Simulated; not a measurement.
# BP (F-43m): Pt_B, q = 0, part 2 of 3

How does the lattice of BP (F-43m) respond to Pt_B at charge 0, and which states lie at the filling edge? The model is a cell of 54 host atoms with 1 B taken out and 1 Pt put in.

Plane-wave PAW DFT, r2SCAN and PBEsol; relaxation and single points of a defect supercell.

So far: Starting point; Geometry, r2SCAN.

### Step 2. Geometry, r2SCAN (continued)

Level of this step: plane-wave PAW DFT, r2SCAN; relaxation of all atoms of a defect supercell; PAW set soft_1.

The steps of the relaxation:

```
step  energy less that of the first step (eV)  largest force component (eV/Å)
   1                                   0.0000                          8.1859
   2                                  -5.7494                          2.1490
   3                                  -6.8122                          0.1552
   4                                  -6.8240                          0.0588
   5                                  -6.8250                          0.0239
   6                                  -6.8251                          0.0101
   7                                  -6.8252                          0.0077
   8                                  -6.8252                          0.0068
```

The atoms that moved most (Å, from the sites as typed, ahead of the random displacement, the mean shift of all atoms taken out):

```
atom      dx      dy      dz  length
 P22  -0.151  -0.155  -0.155   0.267
 P40  -0.144   0.157   0.155   0.264
 P28   0.139  -0.117   0.119   0.218
 P24   0.137   0.118  -0.116   0.215
 B11  -0.002   0.030   0.029   0.042
Pt47  -0.042   0.001   0.004   0.042
 B45  -0.028  -0.028  -0.002   0.040
 B41  -0.028  -0.002  -0.028   0.040
```

The largest force component ends at 0.0068 eV/Å, within the tolerance of 0.02 eV/Å. The energy fell by 6.83 eV, counted from the randomly displaced start.

Neighbours of Pt47 at the end:

```
atom  distance (Å)
 P40         2.201
 P28         2.204
 P24         2.205
 P22         2.210
  B9         3.207
  B5         3.210
 B45         3.219
 B41         3.221
 B51         3.221
 B37         3.224
 B11         3.246
 B29         3.249
 B35         3.263
 B25         3.264
 B53         3.266
 B43         3.267
```

### Step 3. Single point

This run also reports how far each state near the gap is spread, and the spin density at the nuclei.

File q0_M1.point/input.yaml:

```yaml
crystal:
  checkpoint: "../q0_M1.relax.run"
  host: checkpoint
basis:
  ecutwfc: 500
  xc_grid: 2
hamiltonian:
  xc: r2scan
  pseudopotentials: { kind: paw, paw: { folder: soft_1 } }
kpoints:
  mp_grid: { grid: [2, 2, 2], shift: [0.5, 0.5, 0.5] }
magnetization:
  spin_polarized: true
  initial_magnetization: 1
  spin_locking: { lock_magnetization: hard }
scf:
  occupations: { method: fixed }
  max_iter: 80
output:
  forces: true
  eigenvalues: true
  charged_corrections:
    epsilon: 9.31
    static_epsilon: 9.42
    defect_position: [0.666667, 0.333333, 0.666667]
  eigenstates: { localisation: true }
  populations: true
  efg: {}
checkpoint:
  read: "../q0_M1.relax.run"
  write: "../q0_M1.point.run"
  compress: false
  write_wavefunctions: false
  write_every: 100000
```

Command:

```sh
$ dft run input.yaml --threads 4 --pin off --max-ram 7536MiB --backend cpu --events-out ev --progress --plain --runs-dir out
```

Numbers of over 12 decimals in the logs are rounded to 6 here.

What it wrote:

```text
[...]
crystal.checkpoint: the structure is that of <dir>, a `relax` run, at its step 8: its result, under r2scan at a charge of 0 e; 54 atoms read, 0 with a starting moment; crystal.structure_sha256 for this input is
Pt: output.efg is read without spin–orbit coupling, which moves field gradients at and beside such atoms by some per cent and up to a factor of two; PAW files take it under magnetization.noncollinear and magnetization.spin_orbit
[...]
Crystal: 54 atoms, lattice volume = 630.129 Å³
Basis set: ecut = 500 eV, 16049 PW (Γ), exchange–correlation on 144×144×144 points (8 copies of the dense FFT grid, shifted against one another)
Bands: 170, of which v1, the nominal top of the filled ones, is band 116 counted from 1 (115 counted from 0)
Symmetry: 1 space group operations
[...]
k-points: 4 of 8 (time reversal used)
[...]
Stability of the state it starts from, as read at its close in the collinear treatment: not read, because the mixer in use, unlike msr1, does not test its closes by its own steps (another_mixer); its run was given moments
Starting moments: Σ|m| = 1 μB on 54 of 54 sites; this step starts from the density that it was given
[...]
SCF iter   1: F=—  HF=-37128.736220 eV  |F-HF|=—  |Δ(HF+E_count)|=         —  Δρ=4.13e-7 (↑4.12e-7 ↓4.13e-7)  dr2=3.70e-9  dr2_τ=4.04e-11  dr2_m=1.24e-11  M=1.000 μB ∫|m|=1.087 μB  β_m=1.20  ethr=5.11e-12  ⟨swp⟩=3.2  Hψ=3222  notcnv=0
[...]
SCF iter   2: F=-37128.736220 eV  HF=-37128.736220 eV  |F-HF|=1.08e-9  |Δ(HF+E_count)|=  9.24e-10  Δρ=3.17e-7 (↑3.17e-7 ↓3.17e-7)  dr2=2.25e-9  dr2_τ=2.23e-11  dr2_m=3.88e-12  M=1.000 μB ∫|m|=1.087 μB  ethr=1.60e-12  ⟨swp⟩=2.0  Hψ=2316  notcnv=0
SCF 1 converged in 2 iterations: F = -37128.736220 eV  dr2 = 2.25e-9
[...]
this state was not tested for a lower state beside it, because the mixer in use, unlike msr1, does not test its closes by its own steps (another_mixer; see scf.mixing.algorithm and scf.lower_state_search)
SCF converged after 2 iterations
Magnetization: 1.0000 μB (116.0000 up, 115.0000 down)
Absolute magnetization: 1.0899 μB (∫|ρ↑−ρ↓|, with the PAW one-centre terms)
[...]
Per-site moments (μB) at R_I (Å): [(0.00024657, 0.808960), (0.00505529, 0.801532), (-0.000440952, 0.809204), [... 51 left out ...]
Free energy (F): -37128.736220 eV
[...]
Internal energy: -37128.736220 eV  (E = F + TS)
E sigma→0 (E₀):  -37128.736220 eV
Fermi energy:    10.925869 (↑ 11.046048, ↓ 10.667271) eV
[...]
--- Forces (eV/Å), atoms counted from 1 ---
  atom   1  B      0.00034093    -0.00105574    -0.00053077
  atom   2  P      0.00020829    -0.00177707    -0.00023080
  [... 19 atoms left out ...]
  atom  22  P      0.00354396     0.00251928     0.00296175
  [... 1 atom left out ...]
  atom  24  P      0.00172115     0.00134989    -0.00353843
  atom  25  B     -0.00080697    -0.00030323     0.00018054
  [... 2 atoms left out ...]
  atom  28  P     -0.00219586    -0.00285779     0.00463120
  [... 8 atoms left out ...]
  atom  37  B     -0.00145719    -0.00139206     0.00135478
  [... 2 atoms left out ...]
  atom  40  P      0.00251187    -0.00667482     0.00117111
  [... 2 atoms left out ...]
  atom  43  B      0.00095271    -0.00002357     0.00105680
  [... 3 atoms left out ...]
  atom  47  Pt    -0.00492677     0.00217843    -0.00101310
  [... 3 atoms left out ...]
  atom  51  B      0.00038856     0.00329769    -0.00241991
  [... 1 atom left out ...]
  atom  53  B      0.00022947     0.00125182     0.00022738
  [... 1 atom left out ...]
  max |Σ_I F_I| component: 6.51e-3 eV/Å
--- PAW observables at the nuclei: V_zz in 10²¹ V/m², potentials from the cell's mean, atoms counted from 1 ---
  [... 42 lines on atoms farther from the defect left out ...]
  atom  22  P  V_zz =    -1.431437   η = 0.2472   by run symmetry: allowed
            electrostatic potential = -1496.180027 V   contact ρ = 16083.732276 e/Å³   contact ρ_s (e/Å³): all electrons +0.632673, valence +0.567023
  [... 2 lines on atoms farther from the defect left out ...]
  atom  24  P  V_zz =    +2.317524   η = 0.2704   by run symmetry: allowed
[...]
atom  25  B  V_zz =    -0.091067   η = 0.2333   by run symmetry: allowed
[...]
atom  28  P  V_zz =    +2.215456   η = 0.2911   by run symmetry: allowed
[...]
atom  37  B  V_zz =    +0.114891   η = 0.5074   by run symmetry: allowed
[...]
atom  40  P  V_zz =    -0.768221   η = 0.1001   by run symmetry: allowed
[...]
atom  43  B  V_zz =    -0.143206   η = 0.3919   by run symmetry: allowed
[...]
atom  47  Pt V_zz =   +23.713839   η = 0.8960   by run symmetry: allowed
[...]
atom  51  B  V_zz =    +0.114364   η = 0.4759   by run symmetry: allowed
[...]
atom  53  B  V_zz =    -0.145360   η = 0.3893   by run symmetry: allowed
[...]
--- Band table (eV; the first three rows and the last of 8) ---
[...]
[... further k-points left out ...]
--- Löwdin populations: 54 sites ---
  site symbol       q [e]    m [muB]
     0      B      3.6359     0.0007
     1      P      4.2791     0.0056
  [... 19 atoms left out ...]
    21      P      4.5251     0.2905
  [... 1 atom left out ...]
    23      P      4.4274     0.0351
    24      B      3.6585     0.0124
  [... 2 atoms left out ...]
    27      P      4.4304     0.0408
  [... 8 atoms left out ...]
    36      B      3.6553     0.0039
  [... 2 atoms left out ...]
    39      P      4.4817     0.1412
  [... 2 atoms left out ...]
    42      B      3.6631     0.0225
  [... 3 atoms left out ...]
    46     Pt     17.5888     0.1623
  [... 3 atoms left out ...]
    50      B      3.6552     0.0034
  [... 1 atom left out ...]
    52      B      3.6631     0.0224
  [... 1 atom left out ...]
  spilling = 0.008995 (of n_electrons = 231.000000)
```

Wall time 47 s (4 threads of Arm Neoverse V2, shared host); peak memory 3.1 GiB.

States next to the filling edge at the first k-point, on the run's own zero (eigenstates.tsv). The participation number counts the atoms that a state is spread over, of 54; bands count from 0.

```
spin  band  energy (eV)  occupation  participation  largest share on  share
down   109        8.408        1.00           46.4               P22   0.04
down   110        8.415        1.00           46.1               B29   0.04
down   111        8.468        1.00           46.0               P48   0.03
down   112        9.151        1.00           44.8               B39   0.03
down   113        9.151        1.00           44.8               B31   0.03
down   114       10.667        1.00            9.3              Pt47   0.23
down   115       11.237        0.00           11.2              Pt47   0.20
down   116       11.243        0.00           11.1              Pt47   0.21
down   117       11.625        0.00           51.5               P14   0.03
down   118       11.633        0.00           51.3               P32   0.03
down   119       11.637        0.00           51.2              Pt47   0.03
  up   110        8.392        1.00           46.9               P22   0.03
  up   111        8.437        1.00           44.7               P48   0.04
  up   112        9.127        1.00           44.4               B39   0.03
  up   113        9.138        1.00           44.7               B31   0.03
  up   114       10.268        1.00            9.2              Pt47   0.23
  up   115       11.046        1.00           10.7              Pt47   0.21
  up   116       11.187        0.00           10.7              Pt47   0.21
  up   117       11.603        0.00           51.7               P14   0.03
  up   118       11.614        0.00           52.0               P18   0.03
  up   119       11.618        0.00           51.7               P32   0.03
  up   120       11.864        0.00           46.1               P46   0.03
```

Löwdin populations of the atoms near the centre, and their excess over far atoms of the same element, which can also hold differences between inequivalent host sites (the log counts sites from 0):

| atom | distance from the centre (Å) | electrons | excess |
| --- | --- | --- | --- |
| Pt47 | 0.05 | 17.589 | - |
| P24 | 2.17 | 4.427 | 0.140 |
| P28 | 2.18 | 4.430 | 0.143 |
| P40 | 2.22 | 4.482 | 0.194 |
| P22 | 2.24 | 4.525 | 0.238 |
| B37 | 3.21 | 3.655 | 0.020 |
| B43 | 3.23 | 3.663 | 0.028 |
| B25 | 3.23 | 3.659 | 0.024 |

The largest moments in the atoms' spheres: Pt47 0.12, P22 0.08, P40 0.04, P4 0.02, B11 0.02, B53 0.02 μB.

Contact couplings A = (2/3) μ0 ge μB gN μN ρs / (2S h), for each element's most abundant magnetic isotope:

```
atom  isotope  distance from the centre (Å)  contact spin density (e/Å³)  A (MHz)
Pt47    195Pt                          0.05                        -1.80   -260.3
 P22      31P                          2.24                        0.633    169.8
  P4      31P                          4.94                        0.343     92.1
 P34      31P                          4.94                        0.284     76.1
 P20      31P                          4.93                        0.279     74.9
 P40      31P                          2.22                        0.266     71.3
 P52      31P                          3.76                       0.0450     12.1
 P38      31P                          3.77                       0.0446     12.0
 P28      31P                          2.18                       0.0414     11.1
 B43      11B                          3.23                       0.0520     11.0
```

### Step 4. Single point, PBEsol

PBEsol on the same structure is run to see how far the result rests on the functional, though not on the errors that semilocal functionals share.

File q0_M1.pbesol/input.yaml:

```yaml
crystal:
  checkpoint: "../q0_M1.relax.run"
  host: checkpoint
basis:
  ecutwfc: 420
  xc_grid: 2
hamiltonian:
  xc: pbesol
  pseudopotentials: { kind: paw, paw: { folder: soft_1 }, xc_functional: pbe }
kpoints:
  mp_grid: { grid: [2, 2, 2], shift: [0.5, 0.5, 0.5] }
magnetization:
  spin_polarized: true
  initial_magnetization: 1
  spin_locking: { lock_magnetization: hard }
scf:
  occupations: { method: fermi_dirac, width: 0.01 }
  max_iter: 80
output:
  forces: true
  eigenvalues: true
  charged_corrections:
    epsilon: 9.31
    static_epsilon: 9.42
    defect_position: [0.666667, 0.333333, 0.666667]
checkpoint:
  write: "../q0_M1.pbesol.run"
  compress: false
  write_wavefunctions: false
  write_every: 100000
```

What it wrote:

```text
[...]
Crystal: 54 atoms, lattice volume = 630.129 Å³
Basis set: ecut = 420 eV, 12339 PW (Γ), exchange–correlation on 144×144×144 points (8 copies of the dense FFT grid, shifted against one another)
Bands: 170, of which v1, the nominal top of the filled ones, is band 116 counted from 1 (115 counted from 0)
Symmetry: 1 space group operations
[...]
k-points: 4 of 8 (time reversal used)
[...]
Starting moments: Σ|m| = 1 μB on 54 of 54 sites
[...]
SCF iter   1: F=—  HF=-36135.108751 eV  |F-HF|=—  |Δ(HF+E_count)|=         —  Δρ=3.72e-2 (↑3.69e-2 ↓3.72e-2)  dr2=3.73e1  dr2_m=1.41e-3  M=1.000 μB ∫|m|=1.000 μB  β_m=0.30  ethr=3.10e-3  ⟨swp⟩=8.0  Hψ=7381  notcnv=0  defer=112
[...]
spin=Collinear: Kerker preconditioning applied to the charge; magnetization (m = ρ↑ − ρ↓) channel mixes plain (no charge-response kernel on spin).
[...]
atom   1  B     -0.00131144     0.00335717     0.00161748
  atom   2  P     -0.04772662     0.09450742     0.02346618
  [... 19 atoms left out ...]
  atom  22  P     -0.10068100    -0.06829079    -0.06973172
  [... 1 atom left out ...]
  atom  24  P     -0.01326152     0.15822030    -0.08147288
  atom  25  B     -0.00180719    -0.07692391    -0.00001572
  [... 2 atoms left out ...]
  atom  28  P     -0.01517973    -0.08715905     0.16345016
  [... 8 atoms left out ...]
  atom  37  B     -0.00598050    -0.01833403     0.00380942
  [... 2 atoms left out ...]
  atom  40  P     -0.04878700     0.02864685     0.03440229
  [... 2 atoms left out ...]
  atom  43  B     -0.00116361    -0.01035014     0.05536582
  [... 3 atoms left out ...]
  atom  47  Pt     0.07307562    -0.04969132    -0.05987786
  [... 3 atoms left out ...]
  atom  51  B     -0.00595655     0.00956417    -0.02159822
  [... 1 atom left out ...]
  atom  53  B     -0.00167335     0.05648264    -0.00933524
  [... 1 atom left out ...]
  max |Σ_I F_I| component: 3.61e-6 eV/Å
--- Band table (eV; the first three rows and the last of 8) ---
[...]
[... further k-points left out ...]
[key lines of the parts left out:]
SCF converged after 11 iterations
Magnetization: 1.0000 μB (116.0000 up, 115.0000 down)
Free energy (F): -36356.557588 eV
Fermi energy:    10.623594 (↑ 10.662673, ↓ 10.509137) eV
```

The job ended after 68 s (4 threads; peak memory 2.5 GiB).

Under PBEsol at a 2×2×2 shifted mesh the largest force component on this structure is 0.16 eV/Å, so it isn't at rest in these settings.

The largest moments in the atoms' spheres: Pt47 0.12, P22 0.07, P40 0.03, P28 0.02, P24 0.02, B11 0.02 μB.

(Part 2 of 3 ends here.)

[Logs are printed without paths, hosts, clocks, repeated set-up lines and the standing remarks that a program may print on its own settings, such as how far it seeks lower states.]

[Hosts, paths, dates, database ids (printed as entryN), source tags and the programs' standing remarks are cut or masked in the printed files.]

[A defect's name tells the site on which it was built; relaxed atoms can leave that site.]

[For some hosts the program warned that the k-mesh of the response run may be too coarse for force constants and the static dielectric constant; such warnings are not shown here.]
